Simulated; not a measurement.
# SiO2 (P3_121): Ni_Si, q = 0

Aim: the structure, spin and electronic states of Ni_Si in SiO2 (P3_121) with charge 0. The model is a cell of 72 host atoms with 1 Si taken out and 1 Ni put in.

Method: plane-wave PAW DFT, r2SCAN; relaxation and single points of a defect supercell.

**1. The structure**

The cell holds 72 atoms: 23 Si, 48 O and 1 Ni. Cell: a = 9.842 Å, b = 9.842 Å, c = 10.833 Å, α = 90.0°, β = 90.0°, γ = 120.0°. It derives from SiO2 (space group P3_121). Nearest the centre at fractional (0.266, 0.266, 0.500): Ni10 at 0.00 Å, O9 at 1.61 Å, O14 at 1.61 Å, O16 at 1.62 Å, O4 at 1.62 Å, Si30 at 3.06 Å, Si38 at 3.06 Å, Si12 at 3.06 Å.

Screening for the image-charge correction: ε∞ = (2.49, 2.49, 2.52), ε0 = (4.64, 4.64, 4.86), computed on the host (DFPT, PBEsol, on the r2SCAN cell), and a cell off the functional's own equilibrium shifts the ionic part.

The cell's shortest repeat is 9.8 Å.

The total moment is held at 4 μB.

**2. Geometry, r2SCAN**

Random displacements of about 0.05 Å break the site symmetry at the start, so that the relaxation can reach a distorted minimum if there is one. Forces are taken at one point at (¼, ¼, ¼). The moment is locked at 4 μB to get this spin state; other moments, where tried, are runs of their own.

File q0_M4.relax/input.yaml:

```yaml
crystal:
  lattice:
    - [9.84220413, 0.0, 0.0]
    - [-4.92110207, 8.52359881, 0.0]
    - [0.0, 0.0, 10.83306953]
  atoms:
    - { symbol: Si, position: [0.26551436, 0.26551436, 0.0] }
    - { symbol: Si, position: [0.0, 0.23448564, 0.33333333] }
    - { symbol: Si, position: [0.23448564, 0.0, 0.16666667] }
    - { symbol: O, position: [0.13451903, 0.2066065, 0.39229212] }
    - { symbol: O, position: [0.2933935, 0.42791253, 0.05895878] }
    - { symbol: O, position: [0.07208747, 0.36548097, 0.22562545] }
    - { symbol: O, position: [0.2066065, 0.13451903, 0.10770788] }
    - { symbol: O, position: [0.36548097, 0.07208747, 0.27437455] }
    - { symbol: O, position: [0.42791253, 0.2933935, 0.44104122] }
    - { symbol: Ni, position: [0.26551436, 0.26551436, 0.5], spin: 4.0 }
    - { symbol: Si, position: [0.0, 0.23448564, 0.83333333] }
    - { symbol: Si, position: [0.23448564, 0.0, 0.66666667] }
    - { symbol: O, position: [0.13451903, 0.2066065, 0.89229212] }
    - { symbol: O, position: [0.2933935, 0.42791253, 0.55895878] }
    - { symbol: O, position: [0.07208747, 0.36548097, 0.72562545] }
    - { symbol: O, position: [0.2066065, 0.13451903, 0.60770788] }
    - { symbol: O, position: [0.36548097, 0.07208747, 0.77437455] }
    - { symbol: O, position: [0.42791253, 0.2933935, 0.94104122] }
    - { symbol: Si, position: [0.26551436, 0.76551436, 0.0] }
    - { symbol: Si, position: [0.0, 0.73448564, 0.33333333] }
    - { symbol: Si, position: [0.23448564, 0.5, 0.16666667] }
    - { symbol: O, position: [0.13451903, 0.7066065, 0.39229212] }
    - { symbol: O, position: [0.2933935, 0.92791253, 0.05895878] }
    - { symbol: O, position: [0.07208747, 0.86548097, 0.22562545] }
    - { symbol: O, position: [0.2066065, 0.63451903, 0.10770788] }
    - { symbol: O, position: [0.36548097, 0.57208747, 0.27437455] }
    - { symbol: O, position: [0.42791253, 0.7933935, 0.44104122] }
    - { symbol: Si, position: [0.26551436, 0.76551436, 0.5] }
    - { symbol: Si, position: [0.0, 0.73448564, 0.83333333] }
    - { symbol: Si, position: [0.23448564, 0.5, 0.66666667] }
    - { symbol: O, position: [0.13451903, 0.7066065, 0.89229212] }
    - { symbol: O, position: [0.2933935, 0.92791253, 0.55895878] }
    - { symbol: O, position: [0.07208747, 0.86548097, 0.72562545] }
    - { symbol: O, position: [0.2066065, 0.63451903, 0.60770788] }
    - { symbol: O, position: [0.36548097, 0.57208747, 0.77437455] }
    - { symbol: O, position: [0.42791253, 0.7933935, 0.94104122] }
    - { symbol: Si, position: [0.76551436, 0.26551436, 0.0] }
    - { symbol: Si, position: [0.5, 0.23448564, 0.33333333] }
    - { symbol: Si, position: [0.73448564, 0.0, 0.16666667] }
    - { symbol: O, position: [0.63451903, 0.2066065, 0.39229212] }
    - { symbol: O, position: [0.7933935, 0.42791253, 0.05895878] }
    - { symbol: O, position: [0.57208747, 0.36548097, 0.22562545] }
    - { symbol: O, position: [0.7066065, 0.13451903, 0.10770788] }
    - { symbol: O, position: [0.86548097, 0.07208747, 0.27437455] }
    - { symbol: O, position: [0.92791253, 0.2933935, 0.44104122] }
    - { symbol: Si, position: [0.76551436, 0.26551436, 0.5] }
    - { symbol: Si, position: [0.5, 0.23448564, 0.83333333] }
    - { symbol: Si, position: [0.73448564, 0.0, 0.66666667] }
    - { symbol: O, position: [0.63451903, 0.2066065, 0.89229212] }
    - { symbol: O, position: [0.7933935, 0.42791253, 0.55895878] }
    - { symbol: O, position: [0.57208747, 0.36548097, 0.72562545] }
    - { symbol: O, position: [0.7066065, 0.13451903, 0.60770788] }
    - { symbol: O, position: [0.86548097, 0.07208747, 0.77437455] }
    - { symbol: O, position: [0.92791253, 0.2933935, 0.94104122] }
    - { symbol: Si, position: [0.76551436, 0.76551436, 0.0] }
    - { symbol: Si, position: [0.5, 0.73448564, 0.33333333] }
    - { symbol: Si, position: [0.73448564, 0.5, 0.16666667] }
    - { symbol: O, position: [0.63451903, 0.7066065, 0.39229212] }
    - { symbol: O, position: [0.7933935, 0.92791253, 0.05895878] }
    - { symbol: O, position: [0.57208747, 0.86548097, 0.22562545] }
    - { symbol: O, position: [0.7066065, 0.63451903, 0.10770788] }
    - { symbol: O, position: [0.86548097, 0.57208747, 0.27437455] }
    - { symbol: O, position: [0.92791253, 0.7933935, 0.44104122] }
    - { symbol: Si, position: [0.76551436, 0.76551436, 0.5] }
    - { symbol: Si, position: [0.5, 0.73448564, 0.83333333] }
    - { symbol: Si, position: [0.73448564, 0.5, 0.66666667] }
    - { symbol: O, position: [0.63451903, 0.7066065, 0.89229212] }
    - { symbol: O, position: [0.7933935, 0.92791253, 0.55895878] }
    - { symbol: O, position: [0.57208747, 0.86548097, 0.72562545] }
    - { symbol: O, position: [0.7066065, 0.63451903, 0.60770788] }
    - { symbol: O, position: [0.86548097, 0.57208747, 0.77437455] }
    - { symbol: O, position: [0.92791253, 0.7933935, 0.94104122] }
  host:
    repeats: [2, 2, 2]
    atoms:
      - { symbol: Si, position: [0.53102872, 0.53102872, 0.0] }
      - { symbol: Si, position: [0.0, 0.46897128, 0.66666667] }
      # ... 7 more atoms of the perfect host
basis:
  ecutwfc: 500
  xc_grid: 2
hamiltonian:
  xc: r2scan
  pseudopotentials: { kind: paw, paw: { folder: soft_1 } }
kpoints:
  mp_grid: { grid: [1, 1, 1], shift: [0.25, 0.25, 0.25] }
magnetization:
  spin_polarized: true
  initial_magnetization: 4
  spin_locking: { lock_magnetization: hard }
scf:
  occupations: { method: fixed }
  max_iter: 80
output:
  forces: true
  charged_corrections:
    epsilon: [2.49, 2.49, 2.52]
    static_epsilon: [4.64, 4.64, 4.86]
    defect_position: [0.265514, 0.265514, 0.5]
relax:
  f_tol: 0.02
  max_steps: 80
  random_displacement: { amplitude: 0.05, seed: 3708 }
checkpoint:
  write: "../q0_M4.relax.run"
  compress: false
  write_wavefunctions: true
  write_every: 100000
```

Command:

```bash
$ dft run input.yaml --threads 4 --pin off --max-ram 15073MiB --backend cpu --events-out ev --progress --plain --runs-dir out
```

Numbers of over 12 decimals in the logs are rounded to 6 here.

What it wrote:

```text
[... repeated set-up lines and file paths are left out, and long positions are rounded to six places ...]
Warning: This run holds its total moment fixed (magnetization.spin_locking.lock_magnetization: hard) and mixes its density by anderson or broyden (scf.mixing.algorithm, typed or taken by auto). [...]
Engine: dft, aarch64-unknown-linux-gnu
Pseudopotentials: kind: paw
Pseudopotential: Si, paw, valence charge 4, recommended cutoff 500 eV (meta_gga), soft_1/Si.paw
Pseudopotential: O, paw, valence charge 6, recommended cutoff 500 eV (meta_gga), soft_1/O.paw
Pseudopotential: Ni, paw, valence charge 18, recommended cutoff 500 eV (meta_gga), soft_1/Ni.paw
Functional definition: r2SCAN
  parameter k0 = 0.174
  parameter k1 = 0.065
  parameter a1 = 4.9479
  exchange = r2scan_x(k0 = k0, k1 = k1, a1 = a1)
  correlation = r2scan_c
Crystal: 72 atoms, lattice volume = 908.797 Å³
Basis set: ecut = 500 eV, 23025 PW (Γ), exchange–correlation on 144×144×160 points (8 copies of the dense FFT grid, shifted against one another)
Bands: 273, of which v1, the nominal top of the filled ones, is band 199 counted from 1 (198 counted from 0)
Symmetry: 1 space group operations
k-points: 1
Non-local potential: Si, projectors of the file, l = 0: 2, l = 1: 2, l = 2: 1
Non-local potential: O, projectors of the file, l = 0: 2, l = 1: 2, l = 2: 1
Non-local potential: Ni, projectors of the file, l = 0: 3, l = 1: 2, l = 2: 3, l = 3: 1
PAW form: soft (Blöchl's): semilocal exchange-correlation on the pseudo side does not see the compensation charge
PAW frozen core: Si, regenerated for the run's functional (the file was generated under x = pbe(κ = 0.804, μ = 0.219515), c = pbe(β = 0.066725))
PAW frozen core: O, regenerated for the run's functional (the file was generated under x = pbe(κ = 0.804, μ = 0.219515), c = pbe(β = 0.066725))
PAW frozen core: Ni, regenerated for the run's functional (the file was generated under x = pbe(κ = 0.804, μ = 0.219515), c = pbe(β = 0.066725))
PAW one-centre angular grid: Si, 302 points (default); XC on 160 Gauss nodes
PAW one-centre angular grid: O, 302 points (default); XC on 160 Gauss nodes
PAW one-centre angular grid: Ni, 590 points (default); XC on 160 Gauss nodes
Initial density: superposition of atomic densities (chi_scale 0.1, normalization cell, long waves kept (reshape's long-wave potential 0.52 eV rms))
Starting moments: Σ|m| = 4 μB on 1 of 72 sites
Initial wavefunctions: pseudopotential atomic-orbital guess
Functional: x = r2scan, c = r2scan; τ floored in thin density (d = 2e-4 eV/Å³)
SCF iter   1: F=—  HF=-47956.178118 eV  |F-HF|=—  |Δ(HF+E_count)|=         —  Δρ=1.34e-1 (↑6.61e-2 ↓1.34e-1)  dr2=3.00e2  dr2_τ=4.28e0  dr2_m=3.28e1  M=4.000 μB ∫|m|=4.256 μB  β_m=1.20  ethr=3.10e-3  ⟨swp⟩=5.0  Hψ=2010  notcnv=0  defer=139
preconditioner: auto → Resta (q_TF=auto, 2.378 Å⁻¹)  ε∞=2.7  [insulator: Δε(μ)=0.080 eV  Ē_g=18.904 eV  n_scr=212 (ndim 8)  ℏωp=24.3 eV  f_vac=0.007  ε∞_Penn≈2.7]
spin=Collinear: Resta preconditioning applied to the charge; magnetization (m = ρ↑ − ρ↓) channel mixes plain (no charge-response kernel on spin).
SCF iter   2: F=—  HF=-47909.474072 eV  |F-HF|=—  |Δ(HF+E_count)|=    4.67e1  Δρ=1.08e-1 (↑4.38e-2 ↓1.08e-1)  dr2=6.98e1  dr2_τ=7.77e-1  dr2_m=3.58e1  M=4.000 μB ∫|m|=4.842 μB  β_m=1.20  ethr=3.10e-3  ⟨swp⟩=4.5  Hψ=1388  notcnv=0  defer=142  κ⁻¹=1.0e0(r=1)
SCF iter   3: F=—  HF=-47914.077599 eV  |F-HF|=—  |Δ(HF+E_count)|=    4.60e0  Δρ=2.71e-2 (↑2.45e-2 ↓2.71e-2)  dr2=2.02e1  dr2_τ=2.62e-1  dr2_m=3.43e-1  M=4.000 μB ∫|m|=4.351 μB  β_m=1.20  ethr=3.10e-3  ⟨swp⟩=4.0  Hψ=1185  notcnv=0  defer=141  κ⁻¹=4.7e-2(r=2)
SCF iter   4: F=—  HF=-47913.789578 eV  |F-HF|=—  |Δ(HF+E_count)|=   2.88e-1  Δρ=1.66e-2 (↑1.50e-2 ↓1.66e-2)  dr2=5.79e0  dr2_τ=8.60e-2  dr2_m=1.26e-1  M=4.000 μB ∫|m|=4.156 μB  β_m=1.20  ethr=3.10e-3  ⟨swp⟩=3.0  Hψ=922  notcnv=0  defer=141  κ⁻¹=1.0e-2(r=3)
SCF iter   5: F=—  HF=-47914.511572 eV  |F-HF|=—  |Δ(HF+E_count)|=   7.22e-1  Δρ=1.45e-2 (↑9.34e-3 ↓1.45e-2)  dr2=2.25e0  dr2_τ=4.16e-2  dr2_m=2.22e-1  M=4.000 μB ∫|m|=4.142 μB  β_m=1.20  ethr=1.45e-3  ⟨swp⟩=3.0  Hψ=970  notcnv=0  defer=143  κ⁻¹=3.0e-3(r=4)
SCF iter   6: F=—  HF=-47914.699493 eV  |F-HF|=—  |Δ(HF+E_count)|=   1.88e-1  Δρ=6.42e-3 (↑6.42e-3 ↓6.26e-3)  dr2=6.48e-1  dr2_τ=1.57e-2  dr2_m=8.11e-3  M=4.000 μB ∫|m|=4.117 μB  β_m=1.20  ethr=5.66e-4  ⟨swp⟩=2.5  Hψ=812  notcnv=0  defer=143  κ⁻¹=6.6e-4(r=5)
SCF iter   7: F=—  HF=-47914.884881 eV  |F-HF|=—  |Δ(HF+E_count)|=   1.85e-1  Δρ=1.90e-3 (↑1.69e-3 ↓1.90e-3)  dr2=6.36e-2  dr2_τ=1.54e-3  dr2_m=2.42e-3  M=4.000 μB ∫|m|=4.117 μB  β_m=1.20  ethr=1.63e-4  ⟨swp⟩=3.0  Hψ=968  notcnv=0  defer=144  κ⁻¹=1.6e-4(r=6)
SCF iter   8: F=—  HF=-47914.907403 eV  |F-HF|=—  |Δ(HF+E_count)|=   2.25e-2  Δρ=1.15e-3 (↑7.71e-4 ↓1.15e-3)  dr2=1.87e-2  dr2_τ=3.56e-4  dr2_m=1.37e-3  M=4.000 μB ∫|m|=4.107 μB  β_m=1.20  ethr=1.60e-5  ⟨swp⟩=3.0  Hψ=763  notcnv=0  defer=144  κ⁻¹=2.2e-5(r=7)
SCF iter   9: F=—  HF=-47914.912483 eV  |F-HF|=—  |Δ(HF+E_count)|=   5.08e-3  Δρ=6.25e-4 (↑5.15e-4 ↓6.25e-4)  dr2=5.78e-3  dr2_τ=1.29e-4  dr2_m=9.05e-5  M=4.000 μB ∫|m|=4.105 μB  β_m=1.20  ethr=4.71e-6  ⟨swp⟩=2.5  Hψ=564  notcnv=0  defer=144  κ⁻¹=2.9e-6(r=8)
[...]
relax step   2: F+E_penalty+E_count = -47917.73488105 eV  Δ(F+E_penalty+E_count) = -2.812e0 eV  max|allowed force component| = 3.507e0 eV/Å  Δτ_max = 0.0867 Å  (9 SCF iters, dr2 threshold 1.00e-4 eV, accepted)
relax step   3: F+E_penalty+E_count = -47919.42648842 eV  Δ(F+E_penalty+E_count) = -1.692e0 eV  max|allowed force component| = 5.692e-1 eV/Å  Δτ_max = 0.2000 Å  (11 SCF iters, dr2 threshold 1.00e-4 eV, accepted)
relax step   4: F+E_penalty+E_count = -47919.50783782 eV  Δ(F+E_penalty+E_count) = -8.135e-2 eV  max|allowed force component| = 1.113e-1 eV/Å  Δτ_max = 0.1143 Å  (11 SCF iters, dr2 threshold 2.02e-5 eV, accepted)
relax step   5: F+E_penalty+E_count = -47919.51244798 eV  Δ(F+E_penalty+E_count) = -4.610e-3 eV  max|allowed force component| = 7.900e-2 eV/Å  Δτ_max = 0.0540 Å  (11 SCF iters, dr2 threshold 7.75e-7 eV, accepted)
[...]
relax step   6: F+E_penalty+E_count = -47919.51474573 eV  Δ(F+E_penalty+E_count) = -2.298e-3 eV  max|allowed force component| = 1.870e-2 eV/Å  Δτ_max = 0.0221 Å  (11 SCF iters, accepted)
NSCF: frozen V_eff on 1 k-points
the band table was solved once a step of the walk had ended and its energy, with any forces and stress, was formed, with the checks that follow a solve (2963 applications of the Hamiltonian). They found nothing against the state; [...]
iter 1 solved again at ethr=2.10e-11 eV; its pass at ethr=3.10e-3 eV (dr2=8.35e-8 eV) is discarded
SCF iter   1: F=—  HF=-47919.514746 eV  |F-HF|=—  |Δ(HF+E_count)|=         —  Δρ=2.86e-6 (↑2.16e-6 ↓2.86e-6)  dr2=8.39e-8  dr2_τ=1.46e-9  dr2_m=3.84e-9  M=4.000 μB ∫|m|=4.150 μB  β_m=1.20  ethr=2.10e-11  ⟨swp⟩=1.0  Hψ=1516  notcnv=0
SCF iter   2: F=-47919.514746 eV  HF=-47919.514746 eV  |F-HF|=9.54e-8  |Δ(HF+E_count)|=   6.73e-8  Δρ=2.34e-6 (↑1.76e-6 ↓2.34e-6)  dr2=4.81e-8  dr2_τ=7.59e-10  dr2_m=3.35e-9  M=4.000 μB ∫|m|=4.150 μB  ethr=2.10e-11  ⟨swp⟩=3.0  Hψ=1350  notcnv=0
SCF 7 converged in 2 iterations: F = -47919.514746 eV  dr2 = 4.81e-8
NSCF: frozen V_eff on 1 k-points
the band table was solved once a step of the walk had ended and its energy, with any forces and stress, was formed, with the checks that follow a solve (1895 applications of the Hamiltonian). They found nothing against the state; [...]
SCF converged after 2 iterations
Stability not checked: this state was not tested for a lower state beside it, because the mixer in use, unlike msr1, does not test its closes by its own steps (another_mixer; see scf.mixing.algorithm and scf.lower_state_search)
Magnetization: 4.0000 μB (201.0000 up, 197.0000 down)
Absolute magnetization: 4.1492 μB (∫|ρ↑−ρ↓|, with the PAW one-centre terms)
Spin contamination: 0.0121 ħ² per cell (⟨S²⟩ above its minimum at these occupations)
Per-site moments (μB) at R_I (Å): [(-2.4085208894273537e-6, 0.665765), (0.00245235, 0.664324), (-6.789534003791417e-6, 0.664256), [... 69 left out ...]
Free energy (F): -47919.514746 eV
Harris-Foulkes:  -47919.514746 eV  (|F-HF|=9.54e-8)
Internal energy: -47919.514746 eV  (E = F + TS)
E sigma→0 (E₀):  -47919.514746 eV
Fermi energy:    2.659047 (↑ 2.335716, ↓ 2.659047) eV
--- Per-component energies (eV) ---
  E_band       = -2504.345150
  E_kinetic    = 9670.128116
  E_local      = -28912.089215  (includes V_loc(G=0)·N_el)
  E_nonlocal   = 2853.819543
  E_hartree    = 11338.652151
  E_xc         = -4772.551266
  E_vxc        = -6324.515702  (∫ρ·V_xc dr)
  E_paw        = -21538.047555  (= ΣΔE_a)
  E_vpaw       = -2866.089843  (= ΣTr[D̂ρ^β])
  E_aug_tail   = 0.014042  (compensation charges beyond the density's cutoff)
  E_vtau       = 397.090022  (kinetic-family band-sum trace: ∫τ·v_τ [+ j·A + Jᵃ·Aᵃ] dr)
  E_ewald      = -16555.849359
  E_core_change = -3.591203  (= ΣΔE_core)
  E_smearing   = -0.000000  (= −TS)
  E_closure    = -0.000000  (closes the sum)
  Σ components = -47919.514746   (vs F -47919.514746, Δ=0.00e0)
--- Forces (eV/Å), atoms counted from 1 ---
  atom   1  Si     0.00774593     0.00134764     0.00138081
  atom   2  Si    -0.00524839    -0.00208697    -0.00743267
  [... 1 atom left out ...]
  atom   4  O     -0.00245953     0.00576046     0.00392728
  [... 4 atoms left out ...]
  atom   9  O      0.00108594     0.00135409     0.00772337
  atom  10  Ni    -0.00945631    -0.01886792     0.00080589
  [... 1 atom left out ...]
  atom  12  Si     0.00716191    -0.00131076     0.00202862
  [... 1 atom left out ...]
  atom  14  O      0.00064790     0.00219006    -0.00196902
  [... 1 atom left out ...]
  atom  16  O      0.00272739    -0.00034328    -0.00597423
  [... 13 atoms left out ...]
  atom  30  Si    -0.00369796     0.01167785     0.00163114
  [... 1 atom left out ...]
  atom  32  O     -0.00194920     0.00182101     0.00199866
  [... 5 atoms left out ...]
  atom  38  Si     0.00040144    -0.00101483    -0.00871517
  [... 34 atoms left out ...]
  max |Σ_I F_I| component: 8.06e-4 eV/Å
--- Band table (eV) ---
  k-point 0 ↑: bands = ["-107.7376", "-66.8334", "-66.7327", "-65.9797", [... 265 left out ...] "15.0533", "15.0725", "15.1082", "15.1561"]
  k-point 0 ↓: bands = ["-104.0096", "-62.9986", "-62.9902", "-62.6747", [... 265 left out ...] "15.0985", "15.1019", "15.1393", "15.1801"]
--- Relaxed structure (6 steps of the walk, 6 accepted, 0 SCFs on fresh bases) ---
  F+E_penalty+E_count = -47919.51474573 eV   max|allowed force component| = 1.870e-2 eV/Å
  atoms:
    - { symbol: Si, position: [0.267682, 0.267869, -4.6356610173927635e-5] }
    - { symbol: Si, position: [-0.000858, 0.230457, 0.329150] }
    [... 1 atom left out ...]
    - { symbol: O, position: [0.138074, 0.198679, 0.373659] }
    [... 4 atoms left out ...]
    - { symbol: O, position: [0.455704, 0.298123, 0.450913] }
    - { symbol: Ni, position: [0.271814, 0.271820, 0.499845] }
    [... 1 atom left out ...]
    - { symbol: Si, position: [0.230278, -0.000813, 0.670663] }
    [... 1 atom left out ...]
    - { symbol: O, position: [0.298042, 0.455631, 0.548944] }
    [... 1 atom left out ...]
    - { symbol: O, position: [0.198633, 0.138185, 0.626127] }
    [... 13 atoms left out ...]
    - { symbol: Si, position: [0.232388, 0.508577, 0.667023] }
    [... 1 atom left out ...]
    - { symbol: O, position: [0.289552, 0.935598, 0.556468] }
    [... 5 atoms left out ...]
    - { symbol: Si, position: [0.508726, 0.232558, 0.332839] }
    [... 34 atoms left out ...]
```

It took 5.8 min on 4 threads of Arm Neoverse V1, shared host; peak memory 3.7 GiB; 23 min of CPU time.

Step by step:

| step | energy less that of the first step (eV) | largest force component (eV/Å) |
| --- | --- | --- |
| 1 | 0.0000 | 7.2096 |
| 2 | -2.8121 | 3.5072 |
| 3 | -4.5037 | 0.5692 |
| 4 | -4.5851 | 0.1113 |
| 5 | -4.5897 | 0.0790 |
| 6 | -4.5920 | 0.0187 |

The atoms that moved most (Å, from the sites as typed, ahead of the random displacement, the mean shift of all atoms taken out):

```csv
atom,dx,dy,dz,length
O9,0.252,0.042,0.108,0.278
O14,-0.088,0.238,-0.108,0.276
O4,0.076,-0.066,-0.201,0.225
O16,-0.094,0.033,0.200,0.224
O40,0.132,-0.022,-0.077,0.155
O34,-0.085,0.100,0.076,0.151
O45,0.097,-0.031,0.027,0.105
O32,-0.073,0.067,-0.026,0.103
```

The largest force component ends at 0.0187 eV/Å, within the tolerance of 0.02 eV/Å. The energy fell by 4.59 eV, counted from the randomly displaced start.

Neighbours of Ni10 at the end:

```csv
atom,distance (Å)
O9,1.776
O14,1.776
O4,1.781
O16,1.781
Si12,3.114
Si2,3.114
Si38,3.124
Si30,3.125
```

[end of part 1 of 2]

[Logs are printed without paths, hosts, clocks, repeated set-up lines and the standing remarks that a program may print on its own settings, such as how far it seeks lower states.]

[Hosts, paths, dates, database ids (printed as entryN), source tags and the programs' standing remarks are cut or masked in the printed files.]

[A defect's name tells the site on which it was built; relaxed atoms can leave that site.]

[For some hosts the program warned that the k-mesh of the response run may be too coarse for force constants and the static dielectric constant; such warnings are not shown here.]
